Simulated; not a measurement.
# C: convergence and level of theory in optics

Settings are changed, step by step, from a base run on C.

Calculated with an electronic-structure code; DFT, PBE, plane-wave PAW, default files, scalar-relativistic, independent-particle optical response without local fields.

Most raw output is cut from this account.

In doubt: masses and optical values from hybrid runs of this build are listed as unsure, which bears on optical spectra.

**1. The starting structure**

It takes space group Fd-3m (No. 227, cubic). The conventional cell has a = 3.567 Å, b = 3.567 Å, c = 3.567 Å, α = 90.00°, β = 90.00°, γ = 90.00°. Nearest to C lie 4 C at 1.54 Å.

**2. Spectrum**

With the density converged, the vertical transitions are summed over the zone.

File input.yaml:

```yaml
crystal:
  lattice:
    - [0.0, 1.78337, 1.78337]
    - [1.78337, 0.0, 1.78337]
    - [1.78337, 1.78337, 0.0]
  atoms:
    - { symbol: C, position: [0.75, 0.75, 0.75] }
    - { symbol: C, position: [0.5, 0.5, 0.5] }
kpoints:
  mp_grid: { grid: [11, 11, 11] }
scf:
  occupations: { method: fixed }
hamiltonian:
  xc: pbe
  pseudopotentials: { kind: paw }
output:
  optics:
    e_range: [0, 20]
    de: 0.05
    sigma: 0.1
    nscf_kmesh: { grid: [14, 14, 14] }
    bands: { spectra_wanted_up_to: 20 }
```

On the command line:

```bash
> dft run input.yaml --threads 4 --pin off --max-ram 8192MiB --backend cpu --events-out ev --progress --plain --runs-dir out
```

Wall time 2 s (4 threads of Arm Neoverse V2, shared host); peak memory 0.47 GiB.

This step gave:

```
electronic dielectric constant ε∞, mean over x, y and z (by symmetry where fewer were run) : 5.957
absorption onset, first axis (α over 10⁴ cm⁻¹, or the direct gap if that lies higher)      : 5.594 eV
main peak of Im epsilon, first axis                                                        : 11.11 eV
least direct gap on the mesh                                                               : 5.594 eV
bands summed                                                                               : 13
spectra valid up to                                                                        : 27.19 eV
program's estimate of the k-sum error in Im epsilon                                        : 0.13 %
electrons in the f-sum                                                                     : 6.918
```

The Im ε, any direction has structure finer than the step of the table below, so its rows give means over 1 eV, whole bins alone (the curve runs from 0 to 20 eV). Peaks (eV: height): 11.1: 33.9.

The Im ε, any direction by photon energy; means over each step:

```csv
photon energy (eV),"Im ε, any direction"
5,0.00174
6,1.68
7,3.10
8,4.01
9,5.26
10,7.73
11,20.7
12,12.3
13,7.30
14,5.64
15,4.40
16,3.34
17,2.44
18,1.81
19,1.32
```

**3. Base functional on a coarse mesh, 11×11×11**

A hybrid is affordable only on a coarse mesh and without interpolation, so the base functional is run as a yardstick in that way too.

input.yaml, the sections that differ from step 2:

```yaml
kpoints:
  mp_grid: { grid: [8, 8, 8] }
scf:
  occupations: { method: fixed }
  n_extra_bands: 12
output:
  optics:
    e_range: [0, 15]
    de: 0.05
    sigma: 0.2
    nscf_kmesh: { grid: [11, 11, 11] }
    kdotp_interpolation: "off"
    bands: scf
# crystal, hamiltonian: as in step 2
```

The job ended after 0.54 s (4 threads; peak memory 0.23 GiB).

This step gave:

| Item | Value |
| --- | --- |
| electronic dielectric constant ε∞, mean over x, y and z (by symmetry where fewer were run) | 5.947 |
| bands summed | 16 |
| spectra valid up to | 43.02 eV |
| electrons in the f-sum | 7.188 |

The sum runs over mesh points 0.28 Å⁻¹ apart with no interpolation, so peaks are partly noise of the mesh and static values carry its error.

The runs together. The Im ε by photon energy; read off at these points:

```csv
photon energy (eV),base run,"base functional on a coarse mesh, 11×11×11"
5.00,0,1.8e-4
5.50,0.0477,0.971
6.00,1.89,0.0584
6.50,2.62,6.27
7.00,3.11,0.968
7.50,3.54,4.27
8.00,4.00,3.88
8.50,4.53,1.94
9.00,5.22,4.14
9.50,6.14,5.99
10.00,7.54,7.45
10.50,10.2,10.4
11.00,26.5,33.8
11.10,33.9,33.7
11.50,17.8,7.23
12.00,11.8,7.40
12.50,8.90,21.7
12.60,8.49,23.4
13.00,7.18,7.86
13.50,6.20,4.33
14.00,5.61,3.82
14.50,5.21,1.91
15.00,4.28,3.86
15.50,3.90,-
16.00,3.32,-
16.50,2.83,-
17.00,2.43,-
17.50,2.10,-
18.00,1.80,-
18.50,1.54,-
19.00,1.31,-
19.50,1.15,-
20.00,1.00,-
```

ε∞ hardly moves (5.957 to 5.947) and the least direct gap stays at 5.59 eV, in 27 % of the base run's time. The lines are 0.2 eV wide here and 0.1 eV there, which moves peaks by itself. This run lacks the estimate for the higher bands; the summed bands alone gave 5.93 in the other.

**4. Hybrid HSE06**

A hybrid functional mixes in exact exchange, which opens the gap towards quasiparticle values at a higher cost.

This step: DFT, HSE06, plane-wave PAW, default files, scalar-relativistic, independent-particle optical response without local fields.

input.yaml, the sections that differ from step 3:

```yaml
hamiltonian:
  xc: hse06
  pseudopotentials: { kind: paw }
output:
  optics:
    e_range: [0, 15]
    de: 0.05
    sigma: 0.2
    nscf_kmesh: { grid: [12, 12, 12] }
    bands: scf
# crystal, kpoints, scf: as in step 3
```

It took 4.1 min on 4 threads; peak memory 0.52 GiB.

Numbers from this step:

```
electronic dielectric constant ε∞, mean over x, y and z (by symmetry where fewer were run) : 5.140
least direct gap on the mesh                                                               : 6.977 eV
spectra valid up to                                                                        : 27.39 eV
electrons in the f-sum                                                                     : 8.019
```

The sum runs over mesh points 0.25 Å⁻¹ apart with no interpolation, so peaks are partly noise of the mesh and static values carry its error.

The Im ε has structure finer than the step of the table below, so its rows give means over 0.5 eV, whole bins alone (the curve runs from 0 to 15 eV). Peaks (eV: height): yardstick 6.50: 6.27, 7.70: 7.68, 9.30: 9.87, 11.05: 34.9, 12.60: 23.4; hybrid HSE06 7.80: 4.62, 8.90: 5.47, 12.00: 12.8, 12.75: 28.6, 14.15: 19.8.

The runs together. Im ε against photon energy; means over each step:

```
photon energy (eV)  yardstick  hybrid HSE06
               4.5          0             0
               5.0    0.00690             0
               5.5      0.733             0
               6.0      0.442             0
               6.5       4.80        0.0313
               7.0       1.31         0.514
               7.5       4.20          1.50
               8.0       4.84          3.03
               8.5       3.06          1.03
               9.0       5.36          4.58
               9.5       7.19          2.99
              10.0       7.61          3.38
              10.5       10.8          5.57
              11.0       27.8          5.12
              11.5       9.78          4.58
              12.0       8.37          10.5
              12.5       19.3          17.7
              13.0       10.1          16.9
              13.5       5.10          8.58
              14.0       3.76          16.7
              14.5       1.82          13.5
```

Against “base functional on a coarse mesh, 11×11×11”: ε∞ goes from 5.95 to 5.14 and the least direct gap goes from 5.59 to 6.98 eV, at 456 times that run's time.

**5. Functional r2SCAN**

The geometry of step 2 again, with the functional and the cutoff changed.

Total energies of two functionals don't compare. The cutoff isn't typed and follows the default for these files.

One rung up from the GGA: a meta-GGA.

This step: DFT, r2SCAN, plane-wave PAW, default files, scalar-relativistic, independent-particle optical response without local fields.

File input.yaml:

```yaml
crystal:
  lattice:
    - [0.0, 1.78337, 1.78337]
    - [1.78337, 0.0, 1.78337]
    - [1.78337, 1.78337, 0.0]
  atoms:
    - { symbol: C, position: [0.75, 0.75, 0.75] }
    - { symbol: C, position: [0.5, 0.5, 0.5] }
kpoints:
  mp_grid: { grid: [11, 11, 11] }
scf:
  occupations: { method: fixed }
hamiltonian:
  xc: r2scan
  pseudopotentials: { kind: paw }
output:
  optics:
    e_range: [0, 20]
    de: 0.05
    sigma: 0.1
    nscf_kmesh: { grid: [14, 14, 14] }
    bands: { spectra_wanted_up_to: 20 }
```

Run time: 2.7 s. Hardware: 4 threads; peak memory 0.52 GiB.

Read-outs, printed or worked out from the files:

| Quantity | Value |
| --- | --- |
| electronic dielectric constant ε∞, mean over x, y and z (by symmetry where fewer were run) | 5.718 |
| absorption onset, first axis (α over 10⁴ cm⁻¹, or the direct gap if that lies higher) | 5.880 eV |
| main peak of Im epsilon, first axis | 11.71 eV |
| least direct gap on the mesh | 5.880 eV |
| bands summed | 13 |
| spectra valid up to | 28.51 eV |
| program's estimate of the k-sum error in Im epsilon | 0.14 % |
| electrons in the f-sum | 7.249 |

The Im ε has structure finer than the step of the table below, so its rows give means over 0.5 eV, whole bins alone (the curve runs from 0 to 20 eV). Peaks (eV: height): base run 11.10: 33.9; functional r2SCAN 11.70: 32.8.

The runs together. Table of Im ε by photon energy; means over each step:

```csv
photon energy (eV),base run,functional r2SCAN
5.0,0,0
5.5,0.283,9.4e-4
6.0,1.85,0.869
6.5,2.61,2.07
7.0,3.10,2.63
7.5,3.54,3.05
8.0,4.00,3.45
8.5,4.54,3.88
9.0,5.23,4.39
9.5,6.16,5.03
10.0,7.58,5.90
10.5,10.4,7.17
11.0,24.5,9.52
11.5,19.0,20.6
12.0,11.9,21.5
12.5,8.95,12.3
13.0,7.21,9.12
13.5,6.20,7.31
14.0,5.62,6.23
14.5,5.11,5.56
15.0,4.32,5.15
15.5,3.90,4.47
16.0,3.32,3.94
16.5,2.83,3.45
17.0,2.43,2.96
17.5,2.10,2.56
18.0,1.80,2.22
18.5,1.54,1.93
19.0,1.32,1.67
19.5,1.15,1.45
```

ε∞ goes from 5.96 to 5.72, the least direct gap goes from 5.59 to 5.88 eV, the onset goes from 5.59 to 5.88 eV and the main peak goes from 11.1 to 11.7 eV, at 1.4 times the base run's time.

**6. Functional LDA**

The cell stays as it is, so only the potential changes with the functional.

This step: DFT, LDA, plane-wave PAW, default files, scalar-relativistic, independent-particle optical response without local fields.

Edit input.yaml of step 5 so:

```diff
@@ -13,3 +13,3 @@
 hamiltonian:
-  xc: r2scan
+  xc: lda
   pseudopotentials: { kind: paw }
```

It took 1.9 s on 4 threads; peak memory 0.47 GiB.

Read-outs, printed or worked out from the files:

```
electronic dielectric constant ε∞, mean over x, y and z (by symmetry where fewer were run) : 5.988
absorption onset, first axis (α over 10⁴ cm⁻¹, or the direct gap if that lies higher)      : 5.539 eV
main peak of Im epsilon, first axis                                                        : 11.05 eV
least direct gap on the mesh                                                               : 5.539 eV
spectra valid up to                                                                        : 26.95 eV
program's estimate of the k-sum error in Im epsilon                                        : 0.13 %
electrons in the f-sum                                                                     : 6.906
```

The Im ε has structure finer than the step of the table below, so its rows give means over 0.5 eV, whole bins alone (the curve runs from 0 to 20 eV). Peaks (eV: height): base run 11.10: 33.9; functional LDA 11.05: 34.3.

The runs together. Im ε against photon energy; means over each step:

| photon energy (eV) | base run | functional LDA |
| --- | --- | --- |
| 5.0 | 0 | 0 |
| 5.5 | 0.283 | 0.430 |
| 6.0 | 1.85 | 1.98 |
| 6.5 | 2.61 | 2.69 |
| 7.0 | 3.10 | 3.16 |
| 7.5 | 3.54 | 3.59 |
| 8.0 | 4.00 | 4.04 |
| 8.5 | 4.54 | 4.58 |
| 9.0 | 5.23 | 5.28 |
| 9.5 | 6.16 | 6.23 |
| 10.0 | 7.58 | 7.73 |
| 10.5 | 10.4 | 10.9 |
| 11.0 | 24.5 | 26.3 |
| 11.5 | 19.0 | 17.0 |
| 12.0 | 11.9 | 11.6 |
| 12.5 | 8.95 | 8.82 |
| 13.0 | 7.21 | 7.14 |
| 13.5 | 6.20 | 6.11 |
| 14.0 | 5.62 | 5.57 |
| 14.5 | 5.11 | 5.03 |
| 15.0 | 4.32 | 4.28 |
| 15.5 | 3.90 | 3.91 |
| 16.0 | 3.32 | 3.33 |
| 16.5 | 2.83 | 2.83 |
| 17.0 | 2.43 | 2.43 |
| 17.5 | 2.10 | 2.09 |
| 18.0 | 1.80 | 1.79 |
| 18.5 | 1.54 | 1.52 |
| 19.0 | 1.32 | 1.30 |
| 19.5 | 1.15 | 1.14 |

ε∞ goes from 5.96 to 5.99, the least direct gap goes from 5.59 to 5.54 eV, the onset goes from 5.59 to 5.54 eV and the main peak goes from 11.1 to 11.0 eV, at about the same cost.

**7. Functional PBEsol**

The geometry of step 2 again, with the functional changed.

This step: DFT, PBEsol, plane-wave PAW, default files, scalar-relativistic, independent-particle optical response without local fields.

Edit input.yaml of step 6 so:

```diff
@@ -13,3 +13,3 @@
 hamiltonian:
-  xc: lda
+  xc: pbesol
   pseudopotentials: { kind: paw }
```

It took 2 s on 4 threads; peak memory 0.47 GiB; 6.6 s of CPU time.

Read-outs, printed or worked out from the files:

* electronic dielectric constant ε∞, mean over x, y and z (by symmetry where fewer were run): 6.039
* absorption onset, first axis (α over 10⁴ cm⁻¹, or the direct gap if that lies higher): 5.540 eV
* main peak of Im epsilon, first axis: 11.00 eV
* least direct gap on the mesh: 5.540 eV
* spectra valid up to: 26.90 eV
* electrons in the f-sum: 6.922

The Im ε has structure finer than the step of the table below, so its rows give means over 1 eV, whole bins alone (the curve runs from 0 to 20 eV). Peaks (eV: height): base run 11.1: 33.9; functional PBEsol 11.0: 33.8.

The runs together. The Im ε by photon energy; means over each step:

| photon energy (eV) | base run | functional PBEsol |
| --- | --- | --- |
| 4 | 0 | 0 |
| 5 | 0.00174 | 0.00774 |
| 6 | 1.68 | 1.84 |
| 7 | 3.10 | 3.18 |
| 8 | 4.01 | 4.10 |
| 9 | 5.26 | 5.41 |
| 10 | 7.73 | 8.15 |
| 11 | 20.7 | 21.6 |
| 12 | 12.3 | 11.7 |
| 13 | 7.30 | 7.18 |
| 14 | 5.64 | 5.61 |
| 15 | 4.40 | 4.33 |
| 16 | 3.34 | 3.29 |
| 17 | 2.44 | 2.41 |
| 18 | 1.81 | 1.78 |
| 19 | 1.32 | 1.30 |

ε∞ goes from 5.96 to 6.04, the least direct gap goes from 5.59 to 5.54 eV, the onset goes from 5.59 to 5.54 eV and the main peak goes from 11.1 to 11.0 eV, at about the same cost.

**8. Cost and result**

Times are for 4 threads of Arm Neoverse V2, shared host. The series side by side:

```csv
no.,run,"electronic dielectric constant ε∞, mean over x, y and z (by symmetry where fewer were run)",least direct gap on the mesh (eV),time,memory (GiB)
1,spectrum,5.957,5.594,2 s,0.47
2,"base functional on a coarse mesh, 11×11×11 (k not converged)",5.947,5.594,0.54 s,0.23
3,hybrid HSE06 (k not converged),5.140,6.977,4.1 min,0.52
4,functional r2SCAN,5.718,5.880,2.7 s,0.52
5,functional LDA,5.988,5.539,1.9 s,0.47
6,functional PBEsol,6.039,5.540,2 s,0.47
```

**9. What came out**

| Property | Result |
| --- | --- |
| electronic dielectric constant ε∞, mean over x, y and z (by symmetry where fewer were run) (independent particles) | 5.96 |
| absorption onset, first axis (α over 10⁴ cm⁻¹, or the direct gap if that lies higher) | 5.59 eV |
| main peak of Im epsilon, first axis | 11.1 eV |

**Reading.** ε∞ moves most in “hybrid HSE06, against base functional on a coarse mesh, 11×11×11” (-14 %), “functional r2SCAN” (-4 %) and “functional PBEsol” (+1 %). It changes by under 1 % in “functional LDA”. Lines 0.1 eV wide carry a tail of absorption under the direct gap, past the threshold already at 5.53 eV. Across the runs of step 8 the electronic dielectric constant ε∞, mean over x, y and z (by symmetry where fewer were run) runs from 5.14 (hybrid HSE06 (k not converged)) to 6.04 (functional PBEsol), while the wall time spans a factor of 456. Excitons and phonon-assisted transitions are missing, and so are local fields; PBE gaps are as a rule too small, which pulls the onset down and ε∞ up. In the base run ε includes the program's bounded estimate of what the bands above those summed add.

[Logs are printed without paths, hosts, clocks, repeated set-up lines and the standing remarks that a program may print on its own settings, such as how far it seeks lower states.]

[Hosts, paths, dates, database ids (printed as entryN), source tags and the programs' standing remarks are cut or masked in the printed files.]
